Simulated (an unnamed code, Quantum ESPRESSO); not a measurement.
# Mode couplings of V (Im-3m) in a second program, part 3 of 5

Each step names its level of theory.

So far, highest frequency, solved or plainly interpolated (cm⁻¹): step 4 (second program, linear response: Fermi–Dirac smearing of …) 238. The relaxed cell has a = 2.996 Å (conventional setting).

## (5) Deformation potentials: PseudoDojo files, cutoff 1142.88 eV, Fermi–Dirac smearing of 0.1 eV

The exported deformation potentials allow the same Gaussian double-delta sums that other programs print.

This step: DFT PBE, scalar-relativistic, plane waves, PseudoDojo norm-conserving pseudopotentials (unnamed code).

The input, input.yaml:

```yaml
crystal:
  lattice:
    - [-1.4979649433, 1.4979649433, 1.4979649433]
    - [1.4979649433, -1.4979649433, 1.4979649433]
    - [1.4979649433, 1.4979649433, -1.4979649433]
  atoms:
    - { symbol: V, position: [0.0, 0.0, 0.0] }
kpoints:
  mp_grid: { grid: [10, 10, 10] }
hamiltonian:
  xc: pbe
  pseudopotentials: { kind: nc, accuracy: standard }
scf:
  occupations: { method: fermi_dirac, width: 0.1 }
  n_extra_bands: 10
output:
  eigenvalues: true
basis:
  ecutwfc: 1142.878
phonons:
  method: dfpt
  qmesh: [2, 2, 2]
  temperatures: { t_max: 1000, t_step: 50 }
  qpath:
    path:
      - [[0.0, 0.0, 0.0], [0.5, -0.5, 0.5], [0.0, 0.0, 0.5], [0.0, 0.0, 0.0], [0.25, 0.25, 0.25], [0.5, -0.5, 0.5]]
      - [[0.25, 0.25, 0.25], [0.0, 0.0, 0.5]]
    npoints: 10
  electron_phonon_deformation_potentials: { window_half_width: 2.5 }
```

On the command line:

```sh
$ dft run input.yaml --threads 4 --pin off --max-ram 8192MiB --backend cpu --events-out ev --progress --plain --runs-dir out
```

Numbers of over 12 decimals in the logs are rounded to 6 here.

The log of the run:

```text
Warning: basis.ecutwfc = 1142.878 eV is below the records' recommended 1142.878222 eV, and the density's cutoff is lower with it unless basis.ecutrho_ratio is high enough to keep the records' density cutoff: compare with a run at a higher cutoff
[...]
Crystal: 1 atoms, lattice volume = 13.445 Å³
Basis set: ecut = 1142.878 eV, 1205 PW (Γ), exchange–correlation on 60×60×60 points (8 copies of the dense FFT grid, shifted against one another)
Bands: 17, of which v1, the nominal top of the filled ones, is band 7 counted from 1 (6 counted from 0)
Symmetry: 48 space group operations
k-points: 47 of 1000
[...]
SCF iter   1: F=—  HF=-2008.738951 eV  |F-HF|=—  |Δ(HF+E_count)|=         —  Δρ=9.04e-2  dr2=8.96e-1  ethr=3.10e-3  ⟨swp⟩=6.6  Hψ=4989  notcnv=0  defer=74
[...]
SCF iter   8: F=-2008.465712 eV  HF=-2008.465712 eV  |F-HF|=3.18e-12  |Δ(HF+E_count)|=  5.12e-11  Δρ=2.36e-7  dr2=3.20e-12  ethr=1.00e-12  ⟨swp⟩=14.0  Hψ=4681  notcnv=0
SCF 1 converged in 8 iterations: F = -2008.465712 eV  dr2 = 3.20e-12
NSCF: frozen V_eff on 47 k-points
WARN: eigensolver did not converge in 5 slots of this pass, the one above among them; of largest residual over every band (k=46): 1 band(s) unlocked (lowest unlocked band 16, counted from 0; max residual 6.09e-5 eV among the unlocked bands, 6.09e-5 eV over every band); of lowest unlocked band (k=6): band 16
[...]
DFPT response loops at q = (0, 0, 0) (fractional): preconditioner auto → Kerker (q_TF=auto, 2.713 Å⁻¹) (partly filled bands, converged f_vac=0.000); β = 1.00, the filter's whole step (`scf.mixing.beta` (0.50) is not read by the response loops under this deck's `scf.mixing.preconditioner`; to damp them name `kerker` or `kerker_dos`, under which they read `scf.mixing.beta`, and type it under 1.00, their step now; both keys bind the ground state too); Anderson in place of MSR1; while a model of the screening serves, it and β = 1 on shorter waves in the place of filter and β
[...]
SCF converged after 8 iterations
Free energy (F): -2008.465712 eV
[...]
Internal energy: -2008.409795 eV  (E = F + TS)
E sigma→0 (E₀):  -2008.437754 eV
Entropy (-TS):   -0.055917 eV (-55.917 meV/atom)
Fermi energy:    16.712159 eV
[...]
--- Band table (eV; the first three rows and the last of 47) ---
  k-point 0: bands = [... 3 lower, -20.3336, 10.0886, 17.1065, 17.1065, 17.1065, 19.1245, 19.1245, 37.2803, ... 6 higher]
  k-point 1: bands = [... 3 lower, -20.3342, 10.4878, 16.9383, 17.0602, 17.3932, 18.9479, 19.1369, 36.5077, ... 6 higher]
  k-point 2: bands = [... 3 lower, -20.3359, 11.5671, 16.5214, 16.8155, 18.1939, 18.7648, 19.1898, 34.3089, ... 6 higher]
  k-point 46: bands = [... 3 lower, -20.9524, 13.6825, 13.6825, 20.4363, 20.4363, 20.4363, 26.9129, 26.9129, ... 6 higher]
--- Phonons (Γ-DFPT): 1 representative perturbation + reference (Σ response iterations 2) ---
  ASR residual: 5.493e-5 → 0.000e0 eV/Å²; symmetrization residual: 2.033e-20 eV/Å²
  ASR residual per site (eV/Å²): 5.49e-5
  Γ frequencies (cm⁻¹): 0.00 0.00 0.00
--- Phonons (arbitrary-q DFPT): 3 irreducible q on the 2×2×2 mesh ---
  q = [0.0000, 0.0000, 0.0000] (star 1, of the zone-centre solve; hermiticity 1.15e-25, symmetrization 9.87e-16): 0.00 0.00 0.00
  q = [0.0000, 0.0000, -0.5000] (star 6, 2 solved perturbations in 342 linear systems a pass and spin channel, the states on 171 of 1000 k-point pairs; hermiticity 2.23e-14, symmetrization 1.89e-13): 170.08 201.05 233.59
  q = [-0.5000, -0.5000, -0.5000] (star 1, 1 solved perturbation in 88 linear systems a pass and spin channel, the states on 47 of 1000 k-point pairs; hermiticity 5.15e-14, symmetrization 3.07e-13): 254.28 254.28 254.28
  sum rule: each row above includes the acoustic sum rule's correction from the zone centre's row sums; it moved no ω² by more than (0.54 cm⁻¹)²
  mesh force constants: q→R imaginary residual 0.00e0; ASR residual 5.493e-5 → 0.000e0 eV/Å²; symmetrization residual 3.331e-15 eV/Å²
  interpolated dispersion: 62 rows × 3 modes
  density of states and harmonic sums: on the 30×30×30 q-mesh, interpolated from the force constants of a 2×2×2 supercell (no non-analytic term)
  largest difference from the sums on the solved wave vectors: F 6.31e-2 eV, S 9.54e-5 and C_V 3.23e-5 eV/K
  zero-point energy: 0.036041 eV/cell   skipped modes (ω ≤ 0): 3   left out of the sums: 3.70e-5 of the cell's modes: C_V's classical limit lies that fraction below 3 k_B per atom; for a crystal, a wire or a layer, F and S can be off by more, and a phonons.interpolated_qmesh denser along its periods is the remedy for the sampling
Electron–phonon deformation potentials of 2 wavevectors written to <dir>
```

The job ended after 6.9 s (4 threads of Arm Neoverse V2, shared host; peak memory 1.1 GiB; 24 s of CPU time).

Reading the cycles: dr2 is the Hartree energy of the density residual (eV), the measure of convergence; HF is the Harris–Foulkes estimate of the energy, which meets the free energy F at convergence.

Numbers from this step:

```yaml
zero_point_energy: 0.03604 eV/cell
share_of_imaginary_modes_in_the_plain_interpolation_between_solved_wavevectors: 0
highest_frequency_solved_or_plainly_interpolated: 254.3 cm⁻¹
debye_temperature_second_moment: 367 K
```

Allen's double-delta sum on the run's k mesh, delta = exp(-(x/sigma)^2)/(sigma sqrt(pi)); at the zone centre the sum is no linewidth. Double-delta sums:

| q1 | q2 | q3 | star | mode | omega (meV) | lambda_q, sigma 0.05 eV | lambda_q, sigma 0.1 eV | lambda_q, sigma 0.2 eV | lambda_q, sigma 0.3 eV | lambda_q, sigma 0.4 eV | half width at sigma 0.2 (meV) | <D²> at sigma 0.2 ((eV/Å)²) | nesting at sigma 0.2 (1/eV²) |
| --- | --- | --- | --- | --- | --- | --- | --- | --- | --- | --- | --- | --- | --- |
| 0 | 0 | -0.5 | 6 | 1 | 21.09 | 0.005184 | 0.1693 | 0.2549 | 0.2791 | 0.2771 | 0.3075 | 1.271 | 0.9384 |
| 0 | 0 | -0.5 | 6 | 2 | 24.93 | 1.308 | 1.79 | 1.377 | 1.019 | 0.8133 | 2.322 | 9.597 | 0.9384 |
| 0 | 0 | -0.5 | 6 | 3 | 28.96 | 5.89e-4 | 0.08329 | 0.1068 | 0.1012 | 0.09615 | 0.243 | 1.005 | 0.9384 |
| -0.5 | -0.5 | -0.5 | 1 | 1 | 31.53 | 0.4683 | 0.308 | 0.2395 | 0.2496 | 0.2443 | 0.6457 | 3.524 | 0.7107 |
| -0.5 | -0.5 | -0.5 | 1 | 2 | 31.53 | 0.4683 | 0.308 | 0.2395 | 0.2496 | 0.2443 | 0.6457 | 3.524 | 0.7107 |
| -0.5 | -0.5 | -0.5 | 1 | 3 | 31.53 | 0.4683 | 0.308 | 0.2395 | 0.2496 | 0.2443 | 0.6457 | 3.524 | 0.7107 |

Mean over the q mesh without its centre; few wavevectors enter, so none of the widths can be taken as converged. Table of coupling constant λ, lambda by Gaussian width:

| Gaussian width (eV) | coupling constant λ, lambda |
| --- | --- |
| 0.050 | 1.33 |
| 0.100 | 1.88 |
| 0.200 | 1.59 |
| 0.300 | 1.31 |
| 0.400 | 1.12 |

Among the solved wavevectors the lowest mode, translations apart, is 170 cm⁻¹, so these are real on this k mesh.

[end of part 3 of 5]

[Logs are printed without paths, hosts, clocks, repeated set-up lines and the standing remarks that a program may print on its own settings, such as how far it seeks lower states.]

[Hosts, paths, dates, database ids (printed as entryN), source tags and the programs' standing remarks are cut or masked in the printed files.]

[This study's Quantum ESPRESSO runs used version 7.5.]
